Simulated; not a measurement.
## Si_Ca in CaMg3Si4O12 (C2), charge 0

Wanted: the geometry of Si_Ca at charge 0 in CaMg3Si4O12 (C2), and the states that it brings. We take a cell of 80 host atoms with 1 Ca taken out and 1 Si put in.

Method: plane-wave PAW DFT, PBEsol; relaxation and single points of a defect supercell.

### Step 1. The starting structure

The cell holds 80 atoms: 3 Ca, 17 Si, 12 Mg and 48 O. Cell: a = 10.321 Å, b = 9.607 Å, c = 13.176 Å, α = 51.0°, β = 61.9°, γ = 82.7°. It derives from CaMg3Si4O12 (space group C2). Nearest the centre at fractional (0.401, 0.099, 0.901): Si2 at 0.00 Å, O61 at 2.27 Å, O60 at 2.27 Å, O34 at 2.35 Å, O38 at 2.35 Å, O65 at 2.53 Å, O72 at 2.53 Å, O80 at 2.65 Å.

Known beforehand: the electronic dielectric constant, principal values (2.94, 2.96, 3.04), and the static one, principal values (7.02, 8.02, 8.51), from a response run on this crystal (DFPT, PBEsol) at that run's own cell.

The cell's shortest repeat is 9.6 Å.

### Step 2. Relaxation, PBEsol

Each atom starts 0.05 Å or so off its site in a random direction: a symmetric start keeps its symmetry, and would miss off-centre moves and Jahn–Teller distortions. Forces are taken at one point at (¼, ¼, ¼).

File q0.relax/input.yaml:

```yaml
crystal:
  lattice:
    - [-1.56522574, 8.88673613, 5.01060885]
    - [8.16220748, 0.0, 5.06687067]
    - [9.72743322, 8.88673613, 0.05626182]
  atoms:
    - { symbol: Ca, position: [0.40057932, 0.09942068, 0.40057932] }
    - { symbol: Si, position: [0.40057932, 0.09942068, 0.90057932] }
    - { symbol: Ca, position: [0.90057932, 0.59942068, 0.40057932] }
    - { symbol: Ca, position: [0.90057932, 0.59942068, 0.90057932] }
    - { symbol: Mg, position: [0.20434025, 0.29565975, 0.20434025] }
    - { symbol: Mg, position: [0.20434025, 0.29565975, 0.70434025] }
    - { symbol: Mg, position: [0.70434025, 0.79565975, 0.20434025] }
    - { symbol: Mg, position: [0.70434025, 0.79565975, 0.70434025] }
    - { symbol: Mg, position: [0.04814516, 0.95185484, 0.04814516] }
    - { symbol: Mg, position: [0.04814516, 0.95185484, 0.54814516] }
    - { symbol: Mg, position: [0.54814516, 0.45185484, 0.04814516] }
    - { symbol: Mg, position: [0.54814516, 0.45185484, 0.54814516] }
    - { symbol: Mg, position: [0.37229638, 0.62770362, 0.37229638] }
    - { symbol: Mg, position: [0.37229638, 0.62770362, 0.87229638] }
    - { symbol: Mg, position: [0.87229638, 0.12770362, 0.37229638] }
    - { symbol: Mg, position: [0.87229638, 0.12770362, 0.87229638] }
    - { symbol: Si, position: [0.14703778, 0.34875196, 0.44414835] }
    - { symbol: Si, position: [0.14703778, 0.34875196, 0.94414835] }
    - { symbol: Si, position: [0.64703778, 0.84875196, 0.44414835] }
    - { symbol: Si, position: [0.64703778, 0.84875196, 0.94414835] }
    - { symbol: Si, position: [0.44414835, 0.06006191, 0.14703778] }
    - { symbol: Si, position: [0.44414835, 0.06006191, 0.64703778] }
    - { symbol: Si, position: [0.94414835, 0.56006191, 0.14703778] }
    - { symbol: Si, position: [0.94414835, 0.56006191, 0.64703778] }
    - { symbol: Si, position: [0.10340743, 0.90791398, 0.30247224] }
    - { symbol: Si, position: [0.10340743, 0.90791398, 0.80247224] }
    - { symbol: Si, position: [0.60340743, 0.40791398, 0.30247224] }
    - { symbol: Si, position: [0.60340743, 0.40791398, 0.80247224] }
    - { symbol: Si, position: [0.30247224, 0.68620635, 0.10340743] }
    - { symbol: Si, position: [0.30247224, 0.68620635, 0.60340743] }
    - { symbol: Si, position: [0.80247224, 0.18620635, 0.10340743] }
    - { symbol: Si, position: [0.80247224, 0.18620635, 0.60340743] }
    - { symbol: O, position: [0.18391684, 0.2127018, 0.4063647] }
    - { symbol: O, position: [0.18391684, 0.2127018, 0.9063647] }
    - { symbol: O, position: [0.68391684, 0.7127018, 0.4063647] }
    - { symbol: O, position: [0.68391684, 0.7127018, 0.9063647] }
    - { symbol: O, position: [0.4063647, 0.19701666, 0.18391684] }
    - { symbol: O, position: [0.4063647, 0.19701666, 0.68391684] }
    - { symbol: O, position: [0.9063647, 0.69701666, 0.18391684] }
    - { symbol: O, position: [0.9063647, 0.69701666, 0.68391684] }
    - { symbol: O, position: [0.06554872, 0.04019463, 0.3446763] }
    - { symbol: O, position: [0.06554872, 0.04019463, 0.8446763] }
    - { symbol: O, position: [0.56554872, 0.54019463, 0.3446763] }
    - { symbol: O, position: [0.56554872, 0.54019463, 0.8446763] }
    - { symbol: O, position: [0.3446763, 0.54958035, 0.06554872] }
    - { symbol: O, position: [0.3446763, 0.54958035, 0.56554872] }
    - { symbol: O, position: [0.8446763, 0.04958035, 0.06554872] }
    - { symbol: O, position: [0.8446763, 0.04958035, 0.56554872] }
    - { symbol: O, position: [0.23958827, 0.37304052, 0.00408905] }
    - { symbol: O, position: [0.23958827, 0.37304052, 0.50408905] }
    - { symbol: O, position: [0.73958827, 0.87304052, 0.00408905] }
    - { symbol: O, position: [0.73958827, 0.87304052, 0.50408905] }
    - { symbol: O, position: [0.00408905, 0.38328216, 0.23958827] }
    - { symbol: O, position: [0.00408905, 0.38328216, 0.73958827] }
    - { symbol: O, position: [0.50408905, 0.88328216, 0.23958827] }
    - { symbol: O, position: [0.50408905, 0.88328216, 0.73958827] }
    - { symbol: O, position: [0.01344268, 0.90595329, 0.23249688] }
    - { symbol: O, position: [0.01344268, 0.90595329, 0.73249688] }
    - { symbol: O, position: [0.51344268, 0.40595329, 0.23249688] }
    - { symbol: O, position: [0.51344268, 0.40595329, 0.73249688] }
    - { symbol: O, position: [0.23249688, 0.84810715, 0.01344268] }
    - { symbol: O, position: [0.23249688, 0.84810715, 0.51344268] }
    - { symbol: O, position: [0.73249688, 0.34810715, 0.01344268] }
    - { symbol: O, position: [0.73249688, 0.34810715, 0.51344268] }
    - { symbol: O, position: [0.45978569, 0.79368823, 0.05974129] }
    - { symbol: O, position: [0.45978569, 0.79368823, 0.55974129] }
    - { symbol: O, position: [0.95978569, 0.29368823, 0.05974129] }
    - { symbol: O, position: [0.95978569, 0.29368823, 0.55974129] }
    - { symbol: O, position: [0.05974129, 0.68678478, 0.45978569] }
    - { symbol: O, position: [0.05974129, 0.68678478, 0.95978569] }
    - { symbol: O, position: [0.55974129, 0.18678478, 0.45978569] }
    - { symbol: O, position: [0.55974129, 0.18678478, 0.95978569] }
    - { symbol: O, position: [0.28693546, 0.96796815, 0.1809872] }
    - { symbol: O, position: [0.28693546, 0.96796815, 0.6809872] }
    - { symbol: O, position: [0.78693546, 0.46796815, 0.1809872] }
    - { symbol: O, position: [0.78693546, 0.46796815, 0.6809872] }
    - { symbol: O, position: [0.1809872, 0.56410919, 0.28693546] }
    - { symbol: O, position: [0.1809872, 0.56410919, 0.78693546] }
    - { symbol: O, position: [0.6809872, 0.06410919, 0.28693546] }
    - { symbol: O, position: [0.6809872, 0.06410919, 0.78693546] }
  host:
    repeats: [1, 1, 1]
    atoms:
      - { symbol: Ca, position: [0.40057932, 0.09942068, 0.40057932] }
      - { symbol: Ca, position: [0.40057932, 0.09942068, 0.90057932] }
      # ... 78 more atoms of the perfect host
basis:
  ecutwfc: 420
  xc_grid: 2
hamiltonian:
  xc: pbesol
kpoints:
  mp_grid: { grid: [1, 1, 1], shift: [0.25, 0.25, 0.25] }
scf:
  occupations: { method: fixed }
  max_iter: 80
output:
  forces: true
  charged_corrections:
    epsilon: [[2.95, 0.0, 0.03], [0.0, 2.96, 0.0], [0.03, 0.0, 3.03]]
    static_epsilon: [[8.32, 0.0, -0.49], [0.0, 8.02, 0.0], [-0.49, 0.0, 7.21]]
    defect_position: [0.400579, 0.099421, 0.900579]
relax:
  f_tol: 0.02
  max_steps: 80
  random_displacement: { amplitude: 0.05, seed: 9786 }
checkpoint:
  write: "../q0.relax.run"
  compress: false
  write_wavefunctions: true
  write_every: 100000
```

On the command line:

```sh
$ dft run input.yaml --threads 4 --pin off --max-ram 7536MiB --backend cpu --events-out ev --progress --plain --runs-dir out
```

Numbers of over 12 decimals in the logs are rounded to 6 here.

Output:

```text
[... repeated set-up lines and file paths are left out, and long positions are rounded to six places ...]
Engine: dft, aarch64-unknown-linux-gnu
Pseudopotentials: kind: paw
Pseudopotential: Ca, paw, valence charge 10, recommended cutoff 420 eV (normal), Ca.paw
Pseudopotential: Si, paw, valence charge 4, recommended cutoff 420 eV (normal), Si.paw
Pseudopotential: Mg, paw, valence charge 10, recommended cutoff 420 eV (normal), Mg.paw
Pseudopotential: O, paw, valence charge 6, recommended cutoff 420 eV (normal), O.paw
Functional definition: PBEsol
  exchange = pbesol_x
  correlation = pbesol_c
Crystal: 80 atoms, lattice volume = 867.851 Å³
Basis set: ecut = 420 eV, 16945 PW (Γ), exchange–correlation on 144×144×180 points (8 copies of the dense FFT grid, shifted against one another)
Bands: 333, of which v1, the nominal top of the filled ones, is band 253 counted from 1 (252 counted from 0)
Symmetry: 1 space group operations
k-points: 1
Non-local potential: Ca, projectors of the file, l = 0: 3, l = 1: 2, l = 2: 2
Non-local potential: Si, projectors of the file, l = 0: 2, l = 1: 2, l = 2: 2
Non-local potential: Mg, projectors of the file, l = 0: 3, l = 1: 2, l = 2: 1
Non-local potential: O, projectors of the file, l = 0: 2, l = 1: 2, l = 2: 1
PAW form: soft (Blöchl's): semilocal exchange-correlation on the pseudo side does not see the compensation charge
PAW frozen core: Ca, regenerated for the run's functional, and the local potential with it (the file was generated under x = pbe(κ = 0.804, μ = 0.219515), c = pbe(β = 0.066725))
PAW frozen core: Si, regenerated for the run's functional, and the local potential with it (the file was generated under x = pbe(κ = 0.804, μ = 0.219515), c = pbe(β = 0.066725))
PAW frozen core: Mg, regenerated for the run's functional, and the local potential with it (the file was generated under x = pbe(κ = 0.804, μ = 0.219515), c = pbe(β = 0.066725))
PAW frozen core: O, regenerated for the run's functional, and the local potential with it (the file was generated under x = pbe(κ = 0.804, μ = 0.219515), c = pbe(β = 0.066725))
PAW one-centre angular grid: Ca, 110 points (default); XC on 64 Gauss nodes
PAW one-centre angular grid: Si, 110 points (default); XC on 64 Gauss nodes
PAW one-centre angular grid: Mg, 110 points (default); XC on 64 Gauss nodes
PAW one-centre angular grid: O, 110 points (default); XC on 64 Gauss nodes
Initial density: superposition of atomic densities (neutral atoms: chi_scale 0, normalization atom), corrected by the library's trained network
Initial wavefunctions: pseudopotential atomic-orbital guess
Functional: x = pbesol(κ = 0.804, μ = 0.123457), c = pbesol(β = 0.046)
SCF iter   1: F=—  HF=-65915.058398 eV  |F-HF|=—  |Δ(HF+E_count)|=         —  Δρ=1.35e-2  dr2=1.26e0  ethr=1.77e-3  ⟨swp⟩=5.0  Hψ=1074  notcnv=0  defer=78
preconditioner: auto → Resta (q_TF=auto, 2.494 Å⁻¹)  ε∞=3.5  [insulator: Δε(μ)=3.658 eV  Ē_g=16.156 eV  n_scr=216 (ndim 8)  ℏωp=25.3 eV  f_vac=0.005  ε∞_Penn≈3.5]
SCF iter   2: F=—  HF=-65914.670083 eV  |F-HF|=—  |Δ(HF+E_count)|=   3.88e-1  Δρ=2.11e-3  dr2=2.29e-2  ethr=2.49e-4  ⟨swp⟩=2.0  Hψ=492  notcnv=0  defer=78
SCF iter   3: F=—  HF=-65914.668563 eV  |F-HF|=—  |Δ(HF+E_count)|=   1.52e-3  Δρ=1.06e-3  dr2=7.66e-3  ethr=4.53e-6  ⟨swp⟩=2.0  Hψ=461  notcnv=0  defer=78
SCF iter   4: F=—  HF=-65914.669382 eV  |F-HF|=—  |Δ(HF+E_count)|=   8.19e-4  Δρ=4.77e-4  dr2=1.59e-3  ethr=1.51e-6  ⟨swp⟩=3.0  Hψ=576  notcnv=0  defer=78
SCF iter   5: F=—  HF=-65914.669163 eV  |F-HF|=—  |Δ(HF+E_count)|=   2.19e-4  Δρ=1.04e-4  dr2=7.89e-5  ethr=3.14e-7  ⟨swp⟩=2.0  Hψ=459  notcnv=0  defer=78
SCF iter   6: F=—  HF=-65914.669203 eV  |F-HF|=—  |Δ(HF+E_count)|=   3.97e-5  Δρ=3.95e-5  dr2=1.15e-5  ethr=1.98e-9  ⟨swp⟩=4.0  Hψ=1045  notcnv=0
SCF iter   7: F=-65914.669204 eV  HF=-65914.669205 eV  |F-HF|=1.25e-6  |Δ(HF+E_count)|=   2.00e-6  Δρ=1.95e-5  dr2=2.70e-6  ethr=1.98e-9  ⟨swp⟩=4.0  Hψ=986  notcnv=0
SCF 1 converged in 7 iterations: F = -65914.669204 eV  dr2 = 2.70e-6
  greatest PAW one-centre occupation: 1.000 electrons in one spin orbital (limit 2), on the Mg atom at site 11 (counted from 0), in its partial waves of l = 0
relax step   1: F+E_penalty+E_count = -65914.66920362 eV  Δ(F+E_penalty+E_count) = +0.000e0 eV  max|allowed force component| = 4.154e0 eV/Å  Δτ_max = 0.0000 Å  (7 SCF iters, dr2 threshold 1.00e-5 eV, accepted)
[... the SCF cycles and remarks between the steps are left out from here to the last step ...]
relax step   2: F+E_penalty+E_count = -65916.39553422 eV  Δ(F+E_penalty+E_count) = -1.726e0 eV  max|allowed force component| = 2.872e0 eV/Å  Δτ_max = 0.1247 Å  (6 SCF iters, dr2 threshold 1.00e-4 eV, accepted)
relax step   3: F+E_penalty+E_count = -65917.72276535 eV  Δ(F+E_penalty+E_count) = -1.327e0 eV  max|allowed force component| = 7.908e-1 eV/Å  Δτ_max = 0.1954 Å  (6 SCF iters, dr2 threshold 1.00e-4 eV, accepted)
relax step   4: F+E_penalty+E_count = -65918.04604546 eV  Δ(F+E_penalty+E_count) = -3.233e-1 eV  max|allowed force component| = 3.668e-1 eV/Å  Δτ_max = 0.2000 Å  (6 SCF iters, dr2 threshold 4.74e-5 eV, accepted)
relax step   5: F+E_penalty+E_count = -65918.10647537 eV  Δ(F+E_penalty+E_count) = -6.043e-2 eV  max|allowed force component| = 2.148e-1 eV/Å  Δτ_max = 0.0467 Å  (6 SCF iters, dr2 threshold 1.02e-5 eV, accepted)
relax step   6: F+E_penalty+E_count = -65918.09239872 eV  Δ(F+E_penalty+E_count) = +1.408e-2 eV  max|allowed force component| = 2.646e-1 eV/Å  Δτ_max = 0.1739 Å  (7 SCF iters, dr2 threshold 9.92e-6 eV, rejected (line search))
relax step   7: F+E_penalty+E_count = -65918.13914718 eV  Δ(F+E_penalty+E_count) = -3.267e-2 eV  max|allowed force component| = 9.368e-2 eV/Å  Δτ_max = 0.0870 Å  (8 SCF iters, accepted)
relax step   8: F+E_penalty+E_count = -65918.14320138 eV  Δ(F+E_penalty+E_count) = -4.054e-3 eV  max|allowed force component| = 9.510e-2 eV/Å  Δτ_max = 0.0439 Å  (6 SCF iters, dr2 threshold 1.67e-6 eV, accepted)
relax step   9: F+E_penalty+E_count = -65918.14430866 eV  Δ(F+E_penalty+E_count) = -1.107e-3 eV  max|allowed force component| = 6.493e-2 eV/Å  Δτ_max = 0.0167 Å  (5 SCF iters, dr2 threshold 1.72e-6 eV, accepted)
relax step  10: F+E_penalty+E_count = -65918.14521260 eV  Δ(F+E_penalty+E_count) = -9.039e-4 eV  max|allowed force component| = 2.412e-2 eV/Å  Δτ_max = 0.0043 Å  (5 SCF iters, dr2 threshold 1.97e-6 eV, accepted)
SCF iter   1: F=—  HF=-65918.146114 eV  |F-HF|=—  |Δ(HF+E_count)|=         —  Δρ=5.86e-4  dr2=2.24e-3  ethr=5.03e-6  ⟨swp⟩=5.0  Hψ=615  notcnv=0  defer=78
SCF iter   2: F=—  HF=-65918.145657 eV  |F-HF|=—  |Δ(HF+E_count)|=   4.57e-4  Δρ=3.10e-4  dr2=5.95e-4  ethr=4.43e-7  ⟨swp⟩=2.0  Hψ=529  notcnv=0  defer=78
SCF iter   3: F=—  HF=-65918.145536 eV  |F-HF|=—  |Δ(HF+E_count)|=   1.21e-4  Δρ=1.22e-4  dr2=1.07e-4  ethr=1.18e-7  ⟨swp⟩=2.0  Hψ=499  notcnv=0  defer=76
SCF iter   4: F=—  HF=-65918.145496 eV  |F-HF|=—  |Δ(HF+E_count)|=   3.96e-5  Δρ=2.71e-5  dr2=4.52e-6  ethr=2.11e-8  ⟨swp⟩=2.0  Hψ=433  notcnv=0  defer=75
SCF iter   5: F=—  HF=-65918.145653 eV  |F-HF|=—  |Δ(HF+E_count)|=   1.57e-4  Δρ=9.17e-6  dr2=5.70e-7  ethr=8.92e-10  ⟨swp⟩=2.0  Hψ=434  notcnv=0  defer=75
SCF iter   6: F=—  HF=-65918.145653 eV  |F-HF|=—  |Δ(HF+E_count)|=   1.27e-7  Δρ=4.71e-6  dr2=1.48e-7  ethr=1.98e-11  ⟨swp⟩=4.0  Hψ=1081  notcnv=0
SCF iter   7: F=-65918.145653 eV  HF=-65918.145653 eV  |F-HF|=3.11e-9  |Δ(HF+E_count)|=   9.50e-9  Δρ=1.17e-6  dr2=9.86e-9  ethr=1.98e-11  ⟨swp⟩=4.0  Hψ=1004  notcnv=0
SCF 11 converged in 7 iterations: F = -65918.145653 eV  dr2 = 9.86e-9
relax step  11: F+E_penalty+E_count = -65918.14565312 eV  Δ(F+E_penalty+E_count) = -4.405e-4 eV  max|allowed force component| = 1.232e-2 eV/Å  Δτ_max = 0.0140 Å  (7 SCF iters, accepted)
NSCF: frozen V_eff on 1 k-points
the band table was solved once a step of the walk had ended and its energy, with any forces and stress, was formed, with the checks that follow a solve (1543 applications of the Hamiltonian). They found nothing against the state; [...]
SCF converged after 7 iterations
Free energy (F): -65918.145653 eV
Harris-Foulkes:  -65918.145653 eV  (|F-HF|=3.11e-9)
Internal energy: -65918.145653 eV  (E = F + TS)
E sigma→0 (E₀):  -65918.145653 eV
Fermi energy:    8.004633 eV
--- Per-component energies (eV) ---
  E_band       = -4729.787485
  E_kinetic    = 11049.804340
  E_local      = -39826.931220  (includes V_loc(G=0)·N_el)
  E_nonlocal   = 4074.865908
  E_hartree    = 14296.320699
  E_xc         = -5235.747027
  E_vxc        = -6317.905538  (∫ρ·V_xc dr)
  E_paw        = -21708.559600  (= ΣΔE_a)
  E_vpaw       = -2302.383528  (= ΣTr[D̂ρ^β])
  E_aug_tail   = 0.121282  (compensation charges beyond the density's cutoff)
  E_ewald      = -28571.313117
  E_core_change = 3.293081  (= ΣΔE_core)
  E_smearing   = -0.000000  (= −TS)
  E_closure    = -0.000000  (closes the sum)
  Σ components = -65918.145653   (vs F -65918.145653, Δ=0.00e0)
--- Forces (eV/Å), atoms counted from 1 ---
  atom   1  Ca     0.00190337    -0.00044125     0.00400904
  atom   2  Si     0.00382362     0.00263435    -0.01232084
  [... 25 atoms left out ...]
  atom  28  Si     0.00061270    -0.00406062    -0.00438940
  [... 5 atoms left out ...]
  atom  34  O      0.00578849    -0.00183678     0.00189603
  [... 3 atoms left out ...]
  atom  38  O     -0.00232845    -0.00057293     0.00196933
  [... 21 atoms left out ...]
  atom  60  O      0.00576594     0.00305044     0.00951598
  atom  61  O     -0.00414692     0.00282002    -0.00859657
  [... 3 atoms left out ...]
  atom  65  O      0.00138214     0.00140015    -0.00366326
  [... 6 atoms left out ...]
  atom  72  O      0.00180026     0.00079363    -0.00605897
  atom  73  O     -0.00206284    -0.00281881     0.00353726
  [... 6 atoms left out ...]
  atom  80  O     -0.00040635    -0.00125646     0.00433207
  max |Σ_I F_I| component: 1.09e-4 eV/Å
--- Band table (eV) ---
  k-point 0: bands = ["-67.0182", "-67.0018", "-66.9881", "-66.9372", [... 325 left out ...] "16.8095", "16.8752", "16.9851", "17.0051"]
--- Relaxed structure (11 steps of the walk, 10 accepted, 0 SCFs on fresh bases) ---
  F+E_penalty+E_count = -65918.14565312 eV   max|allowed force component| = 1.232e-2 eV/Å
  atoms:
    - { symbol: Ca, position: [0.399886, 0.101380, 0.400775] }
    - { symbol: Si, position: [0.380934, 0.142832, 0.867542] }
    [... 25 atoms left out ...]
    - { symbol: Si, position: [0.594098, 0.395117, 0.810767] }
    [... 5 atoms left out ...]
    - { symbol: O, position: [0.199524, 0.220184, 0.892848] }
    [... 3 atoms left out ...]
    - { symbol: O, position: [0.401003, 0.196092, 0.696064] }
    [... 21 atoms left out ...]
    - { symbol: O, position: [0.495761, 0.382246, 0.746698] }
    - { symbol: O, position: [0.234204, 0.850133, -0.001531] }
    [... 3 atoms left out ...]
    - { symbol: O, position: [0.460610, 0.778549, 0.071211] }
    [... 6 atoms left out ...]
    - { symbol: O, position: [0.570656, 0.186117, 0.964048] }
    - { symbol: O, position: [0.291341, 0.928439, 0.216244] }
    [... 6 atoms left out ...]
    - { symbol: O, position: [0.707581, 0.065236, 0.789622] }
```

Run time: 1.9 min. Hardware: 4 threads of Arm Neoverse V2, shared host; peak memory 2 GiB; 7.2 min of CPU time.

The steps of the relaxation:

| step | energy less that of the first step (eV) | largest force component (eV/Å) |
| --- | --- | --- |
| 1 | 0.0000 | 4.1539 |
| 2 | -1.7263 | 2.8715 |
| 3 | -3.0536 | 0.7908 |
| 4 | -3.3768 | 0.3668 |
| 5 | -3.4373 | 0.2148 |
| 6 | -3.4232 | 0.2646 |
| 7 | -3.4699 | 0.0937 |
| 8 | -3.4740 | 0.0951 |
| 9 | -3.4751 | 0.0649 |
| 10 | -3.4760 | 0.0241 |
| 11 | -3.4764 | 0.0123 |

Relaxation step 6 was tried and not accepted.

The atoms that moved most (Å, from the sites as typed, ahead of the random displacement, the mean shift of all atoms taken out):

```
atom      dx      dy      dz  length
 Si2   0.065  -0.466   0.115   0.485
 O73   0.015   0.354  -0.181   0.398
 O80  -0.005   0.262   0.135   0.295
 Mg6   0.009  -0.230   0.005   0.231
 O60  -0.026  -0.029  -0.212   0.216
 O55   0.036   0.149   0.126   0.199
Mg13  -0.014  -0.119   0.138   0.183
 O61  -0.130  -0.116   0.014   0.175
```

The largest force component ends at 0.0123 eV/Å, within the tolerance of 0.02 eV/Å. The energy fell by 3.48 eV, counted from the randomly displaced start.

Neighbours of Si2 at the end:

```
atom  distance (Å)
 O60         1.880
 O34         1.881
 O38         1.882
 O61         2.386
Mg12         2.942
Si28         2.966
 O72         2.974
 Mg9         3.025
```

(Part 1 of 2 ends here.)

[Logs are printed without paths, hosts, clocks, repeated set-up lines and the standing remarks that a program may print on its own settings, such as how far it seeks lower states.]

[Hosts, paths, dates, database ids (printed as entryN), source tags and the programs' standing remarks are cut or masked in the printed files.]

[A defect's name tells the site on which it was built; relaxed atoms can leave that site.]

[For some hosts the program warned that the k-mesh of the response run may be too coarse for force constants and the static dielectric constant; such warnings are not shown here.]
